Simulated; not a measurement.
# The vacancy V_O in SrO (Fm-3m) at charge +2, part 2 of 2

How does the lattice of SrO (Fm-3m) respond to V_O at charge +2, and which states lie at the filling edge? The model is a cell of 54 host atoms with 1 O taken out.

Plane-wave PAW DFT, r2SCAN; relaxation and single points of a defect supercell at fixed charge in a uniform background.

So far: The structure; Relaxing the atoms, r2SCAN.

**3. Single point on the relaxed structure**

Level of this step: plane-wave PAW DFT, r2SCAN; single point of a charged defect supercell on the structure relaxed with r2SCAN; PAW set soft_1.

The relaxed structure is kept and the sampling changed to a 2×2×2 shifted mesh. This run also reports how far each state near the gap is spread.

The sampling is now a 2×2×2 shifted mesh.

Input file qp2.point/input.yaml:

```yaml
crystal:
  checkpoint: "../qp2.relax.run"
  host: checkpoint
total_charge: 2
basis:
  ecutwfc: 500
  xc_grid: 2
hamiltonian:
  xc: r2scan
  pseudopotentials: { kind: paw, paw: { folder: soft_1 } }
kpoints:
  mp_grid: { grid: [2, 2, 2], shift: [0.5, 0.5, 0.5] }
scf:
  occupations: { method: fermi_dirac, width: 0.01 }
  max_iter: 60
output:
  forces: true
  eigenvalues: true
  charged_corrections:
    epsilon: 3.86
    static_epsilon: 21.43
    defect_position: [0.666667, 0.666667, 0.333333]
  eigenstates: { localisation: true }
  populations: true
  band_densities: [{ bands: [v1, v1] }, { bands: [c1, c1] }]
  write_density: true
  write_potential: true
  volumetric_format: npy
checkpoint:
  read: "../qp2.relax.run"
  write: "../qp2.point.run"
  compress: false
  write_wavefunctions: false
  write_every: 100000
```

Launch:

```
$ dft run input.yaml --threads 8 --pin off --max-ram 15073MiB --backend cpu --events-out ev --progress --plain --runs-dir out
```

Numbers of over 12 decimals in the logs are rounded to 6 here.

The program printed:

```text
[...]
crystal.checkpoint: the structure is that of <dir>, a `relax` run, at its step 4: its result, under r2scan at a charge of 2 e; 53 atoms read, 0 with a starting moment; crystal.structure_sha256 for this input is
[...]
Crystal: 53 atoms, lattice volume = 927.516 Å³
Basis set: ecut = 500 eV, 23505 PW (Γ), exchange–correlation on 160×160×160 points (8 copies of the dense FFT grid, shifted against one another)
Bands: 265, of which v1, the nominal top of the filled ones, is band 212 counted from 1 (211 counted from 0)
Symmetry: 1 space group operations
[...]
k-points: 4 of 8 (time reversal used)
[...]
SCF iter   1: F=—  HF=-110878.221186 eV  |F-HF|=—  |Δ(HF+E_count)|=         —  Δρ=5.32e-4  dr2=2.77e-3  dr2_τ=1.39e-4  ethr=3.65e-7  ⟨swp⟩=12.5  Hψ=10305  notcnv=0  defer=14
eigensolver tolerance schedule calibrated: the retry pair's looser diagonalisation under-reported the residual by θ = 0.44 (0.11/decade); [...]
[...]
SCF iter   2: F=—  HF=-110878.220628 eV  |F-HF|=—  |Δ(HF+E_count)|=   5.58e-4  Δρ=2.68e-4  dr2=3.22e-4  dr2_τ=1.10e-4  ethr=3.65e-7  ⟨swp⟩=2.0  Hψ=1964  notcnv=0  defer=16
[...]
SCF iter   7: F=-110878.222292 eV  HF=-110878.222292 eV  |F-HF|=2.43e-9  |Δ(HF+E_count)|=   3.10e-8  Δρ=9.21e-7  dr2=1.00e-8  dr2_τ=2.72e-10  ethr=1.88e-11  ⟨swp⟩=9.0  Hψ=6636  notcnv=0
SCF 1 converged in 7 iterations: F = -110878.222292 eV  dr2 = 1.00e-8
[...]
SCF converged after 7 iterations
Free energy (F): -110878.222292 eV
[...]
Internal energy: -110878.222292 eV  (E = F + TS)
E sigma→0 (E₀):  -110878.222292 eV
Fermi energy:    8.649090 eV
[...]
--- Forces (eV/Å), atoms counted from 1 ---
  atom   1  Sr    -0.00143892    -0.00825986     0.00167430
  atom   2  O     -0.00623711     0.00275132    -0.01258966
  [... 7 atoms left out ...]
  atom  10  O     -0.00576054     0.00989892    -0.00277769
  [... 3 atoms left out ...]
  atom  14  O     -0.00650636     0.00302747     0.00616929
  [... 1 atom left out ...]
  atom  16  O     -0.00417264     0.00968068     0.00309655
  [... 10 atoms left out ...]
  atom  27  Sr    -0.00116109    -0.00321445     0.01781982
  [... 3 atoms left out ...]
  atom  31  Sr    -0.00163353     0.02017439     0.00064020
  [... 1 atom left out ...]
  atom  33  Sr    -0.01366309     0.00192799     0.00132824
  [... 6 atoms left out ...]
  atom  40  O      0.00484784    -0.00046086     0.00646689
  [... 2 atoms left out ...]
  atom  43  Sr     0.01552328    -0.00184966     0.00037113
  [... 1 atom left out ...]
  atom  45  Sr    -0.00037472    -0.01500239     0.00725112
  [... 3 atoms left out ...]
  atom  49  Sr     0.00380019    -0.00461075    -0.01693070
  [... 4 atoms left out ...]
  max |Σ_I F_I| component: 6.97e-3 eV/Å
--- Charged-cell corrections in eV (Makov–Payne, q = +2.000 e, ε = 3.860 of the electrons, 21.430 with the ions) ---
[...]
E_corr1          = +2.209667  (monopole, q²α_M/2εL)
  F Makov-Payne    = n/a  (the rows are of the electrons' constant alone; dft place-levels tells what screens the charge)
[...]
--- Band table (eV) ---
[...]
[... further k-points left out ...]
--- Löwdin populations: 53 sites ---
  site symbol       q [e]
     0     Sr      8.3287
     1      O      7.3603
  [... 7 atoms left out ...]
     9      O      7.3657
  [... 3 atoms left out ...]
    13      O      7.3657
  [... 1 atom left out ...]
    15      O      7.3657
  [... 10 atoms left out ...]
    26     Sr      8.3232
  [... 3 atoms left out ...]
    30     Sr      8.3231
  [... 1 atom left out ...]
    32     Sr      8.3232
  [... 6 atoms left out ...]
    39      O      7.3657
  [... 2 atoms left out ...]
    42     Sr      8.3232
  [... 1 atom left out ...]
    44     Sr      8.3232
  [... 3 atoms left out ...]
    48     Sr      8.3232
  [... 4 atoms left out ...]
  spilling = 0.018031 (of n_electrons = 424.000000)
--- Band densities, each state counted as filled ---
  window                                       electrons  max residual (eV)  cut levels
  bands: [v1, v1]                               2.000000             2.2e-9           1
  bands: [c1, c1]                               2.000000             4.5e-4           0
```

Elapsed: 61 s, on 8 threads of Intel Xeon Platinum 8375C at 2.90GHz (Ice Lake), shared host; peak memory 5.6 GiB; 7.8 min of CPU time.

Under r2SCAN at a 2×2×2 shifted mesh the largest force component on this structure is 0.02 eV/Å.

States next to the filling edge at the first k-point, on the run's own zero (eigenstates.tsv). The participation number counts the atoms that a state is spread over, of 53; bands count from 0.

| spin | band | energy (eV) | occupation | participation | largest share on | share |
| --- | --- | --- | --- | --- | --- | --- |
| both | 206 | 7.395 | 2.00 | 19.6 | O26 | 0.08 |
| both | 207 | 7.407 | 2.00 | 16.8 | O6 | 0.11 |
| both | 208 | 7.407 | 2.00 | 16.8 | O26 | 0.11 |
| both | 209 | 7.419 | 2.00 | 16.9 | O44 | 0.09 |
| both | 210 | 7.485 | 2.00 | 18.9 | O28 | 0.08 |
| both | 211 | 7.485 | 2.00 | 18.9 | O44 | 0.08 |
| both | 212 | 9.806 | 0.00 | 9.5 | Sr33 | 0.13 |
| both | 213 | 11.774 | 0.00 | 48.0 | Sr21 | 0.03 |
| both | 214 | 11.774 | 0.00 | 48.0 | Sr9 | 0.03 |
| both | 215 | 11.793 | 0.00 | 45.1 | Sr5 | 0.04 |
| both | 216 | 12.236 | 0.00 | 46.8 | Sr47 | 0.03 |

Under r2SCAN at the first k-point of a 2×2×2 shifted mesh, the highest filled state is spread over 19 of 53 atoms, and the lowest empty one, 2.32 eV above it, is spread over 10 of 53 atoms.

Valence electrons by atom (Löwdin), nearest atoms first, with the excess over far atoms of the same element, which can also hold differences between inequivalent host sites (the log counts sites from 0):

| atom | distance from the centre (Å) | electrons | excess |
| --- | --- | --- | --- |
| Sr49 | 2.77 | 8.323 | -0.005 |
| Sr43 | 2.77 | 8.323 | -0.005 |
| Sr45 | 2.77 | 8.323 | -0.005 |
| Sr33 | 2.77 | 8.323 | -0.005 |
| Sr31 | 2.77 | 8.323 | -0.005 |
| Sr27 | 2.78 | 8.323 | -0.005 |
| O14 | 3.58 | 7.366 | 0.000 |
| O16 | 3.58 | 7.366 | 0.000 |

Smooth density of the highest filled band in the ac plane at fractional y = 0.667, through the centre, with atoms of O within 0.45 Å of it.

Ten steps, logarithmic in the rise over the least value, from '0' (0.00 Å⁻³) to '9' (0.12 Å⁻³), each cell a mean:
```
6531000024897420000148742000135
3321000001466531000014542100012
1110000000134321000001221000000
0000000000011110000000000000000
0000000000000000011100000012221
2000000112110000123320000013454
5200000134431000125652000013588
9641000136764100014786310001479
9963100025775210001268741000136
5764210002343210000025642100002
2343210000111100000001222000000
0111100000000000000000010000000
0000000111000000000000000001110
1000001233200000000000000012333
3000001357620000000000000002466
7420000147863100000000000001368
8742000002686310000000000000014
4542100000255420000000000000001
1222100000012210000000000000000
0000000000000000000000000000000
0000001221100000011100000000000
1000012455310000124431000001222
5310012478731000125773000001345
7521001369984200013687420001257
```
Columns run along a (10.9 Å), rows up along c (10.9 Å). Atoms in or near the plane, at fractional coordinates: O at (0.99, 0.01), O at (0.99, 0.33), O at (0.00, 0.67), O at (0.33, 0.00), O at (0.34, 0.33), O at (0.34, 0.66), O at (0.67, 0.01), O at (0.67, 0.66).

Smooth density of the lowest empty band in the ac plane at fractional y = 0.667, through the centre, with atoms of O within 0.45 Å of it.

Values in Å⁻³, 13 rows by 16 columns, each cell a mean:
```
0.01 0.00 0.00 0.00 0.00 0.00 0.00 0.00 0.00 0.00 0.01 0.00 0.00 0.00 0.00 0.00
0.00 0.00 0.00 0.00 0.00 0.00 0.00 0.00 0.00 0.00 0.00 0.00 0.00 0.00 0.00 0.00
0.00 0.00 0.00 0.00 0.00 0.00 0.00 0.00 0.00 0.00 0.00 0.00 0.00 0.00 0.00 0.00
0.00 0.00 0.00 0.00 0.00 0.00 0.00 0.00 0.00 0.00 0.00 0.00 0.00 0.00 0.00 0.00
0.00 0.00 0.00 0.00 0.00 0.01 0.01 0.00 0.00 0.00 0.01 0.01 0.00 0.00 0.00 0.00
0.00 0.00 0.00 0.00 0.00 0.00 0.00 0.00 0.01 0.01 0.00 0.00 0.00 0.00 0.00 0.00
0.00 0.00 0.00 0.00 0.00 0.00 0.00 0.01 0.03 0.04 0.03 0.01 0.00 0.00 0.00 0.00
0.00 0.00 0.00 0.00 0.00 0.00 0.00 0.01 0.05 0.09 0.09 0.06 0.02 0.00 0.00 0.00
0.01 0.00 0.00 0.00 0.00 0.01 0.01 0.01 0.04 0.09 0.12 0.11 0.06 0.02 0.00 0.01
0.00 0.00 0.00 0.00 0.00 0.00 0.00 0.00 0.01 0.04 0.08 0.10 0.07 0.03 0.01 0.00
0.00 0.00 0.00 0.00 0.00 0.00 0.00 0.00 0.00 0.01 0.02 0.04 0.04 0.02 0.01 0.00
0.00 0.00 0.00 0.00 0.00 0.00 0.00 0.00 0.00 0.00 0.00 0.01 0.01 0.01 0.00 0.00
0.00 0.00 0.00 0.00 0.00 0.00 0.00 0.00 0.00 0.00 0.01 0.01 0.00 0.00 0.00 0.01
```
Columns run along a (10.9 Å), rows up along c (10.9 Å). Atoms in or near the plane, at fractional coordinates: O at (0.99, 0.01), O at (0.99, 0.33), O at (0.00, 0.67), O at (0.33, 0.00), O at (0.34, 0.33), O at (0.34, 0.66), O at (0.67, 0.01), O at (0.67, 0.66).

Valence density in the ac plane at fractional y = 0.667, through the centre, with atoms of O within 0.45 Å of it. It is the smooth field of the valence electrons, not physical close to the nuclei.

Ten steps, logarithmic in the rise over the least value, from '_' (0.0 e/Å³) to '@' (6.9 e/Å³), each cell a mean:
```
@@%%**--......::==##@@@@##==::......--**%%@@%%++--......--++%%
++**==--........::==++****==::........--==++++==--........::==
::--::::............::----::::............::--::::............
..............................................................
................::..................::::................::::::
--::..........::--==--::..........::--==--::..........::--====
##++::......::--++####++--........--++####**--::......::++##%%
@@%%++::......--**%%@@@@**--......--++%%@@@@**==::....::==##@@
@@%%**--......::==##@@@@##==::......==**@@@@%%++--......--++%%
****++--::......::==**##**==::......::--++##**++--........::==
::----::............::------::....__....::------::............
................................__________....................
................::::........__________________..........::::..
--::........::--======::....______________________....::--====
##==::......::--**####**==::..______________________..--++##%%
@@##==::......--++%%@@@@**--..______________________..::++%%@@
@@%%**--......::==**@@@@##++::..______________________..--**%%
****++--..........--++****==::....____________________....--==
::----::............::------::....______________________....::
........................................______________........
..............::::::..............::::::::..________....::::::
--::........::--======::..........--==++==--::........::==++++
##++::......::==**%%##**--........--++##%%##==::......--++##%%
@@##++::......--**@@@@%%**--......::++%%@@@@##==::....::++##@@
```
Columns run along a (10.9 Å), rows up along c (10.9 Å). Atoms in or near the plane, at fractional coordinates: O at (0.99, 0.01), O at (0.99, 0.33), O at (0.00, 0.67), O at (0.33, 0.00), O at (0.34, 0.33), O at (0.34, 0.66), O at (0.67, 0.01), O at (0.67, 0.66).

From the caveats of place-levels on the r2SCAN run of this state at a 2×2×2 shifted mesh, each cut to its opening words:

- charge +2: it parts from the run that its charge is read beside by 2 carriers, of which the mean alone is read, by its potential at epsilon 3.86, taken for that of held [...]
- charge +2: its alignment with the host at atomic sites is doubtful: the cell is too small to show whether the defect's potential has decayed: take a larger one

**4. Results**

```json
{"charge": "+2", "total moment": "none, the run has no spin polarisation", "energy gained in the first finished relaxation of this state as set up": "2.03 eV, from the randomly displaced start", "largest displacement from the ideal sites": "0.19 Å", "atoms nearest to the centre": "Sr 2.77, Sr 2.77, Sr 2.77, Sr 2.77, Sr 2.77, Sr 2.78 Å", "correction by place-levels, image charge and alignment (r2SCAN)": "0.35 eV", "highest filled state at the first k-point": "spread over 19 of 53 atoms", "lowest empty state at the first k-point": "2.32 eV above it, spread over 10 of 53 atoms"}
```

At charge +2 the cell relaxes by 2.03 eV from its start (a figure that depends in part on that start) in its first finished relaxation; after the last one (r2SCAN) atoms stand up to 0.19 Å from the ideal sites; at the first k-point the highest filled state is spread over 19 of 53 atoms and the lowest empty one lies 2.32 eV above it. place-levels (r2SCAN) holds charge +2 at 0 μB, and puts (+2/+1) at 1.55 eV above the valence top, with a gap of 3.80 eV. The energy fell by 2.032 eV from the randomly displaced start; against the sites as typed, Sr31 ends farthest off, by 0.19 Å, once the mean shift is taken out. Against a neutral run at the same places, place-levels reads the difference in charge as narrow (1.11 Å where it is widest against the cell, wide from 1.55 Å); the carrier so read can be that of either run. Keep in mind: r2SCAN makes the gap too small and tends to spread out bound carriers.

[Logs are printed without paths, hosts, clocks, repeated set-up lines and the standing remarks that a program may print on its own settings, such as how far it seeks lower states.]

[Hosts, paths, dates, database ids (printed as entryN), source tags and the programs' standing remarks are cut or masked in the printed files.]

[A defect's name tells the site on which it was built; relaxed atoms can leave that site.]

[For some hosts the program warned that the k-mesh of the response run may be too coarse for force constants and the static dielectric constant; such warnings are not shown here.]
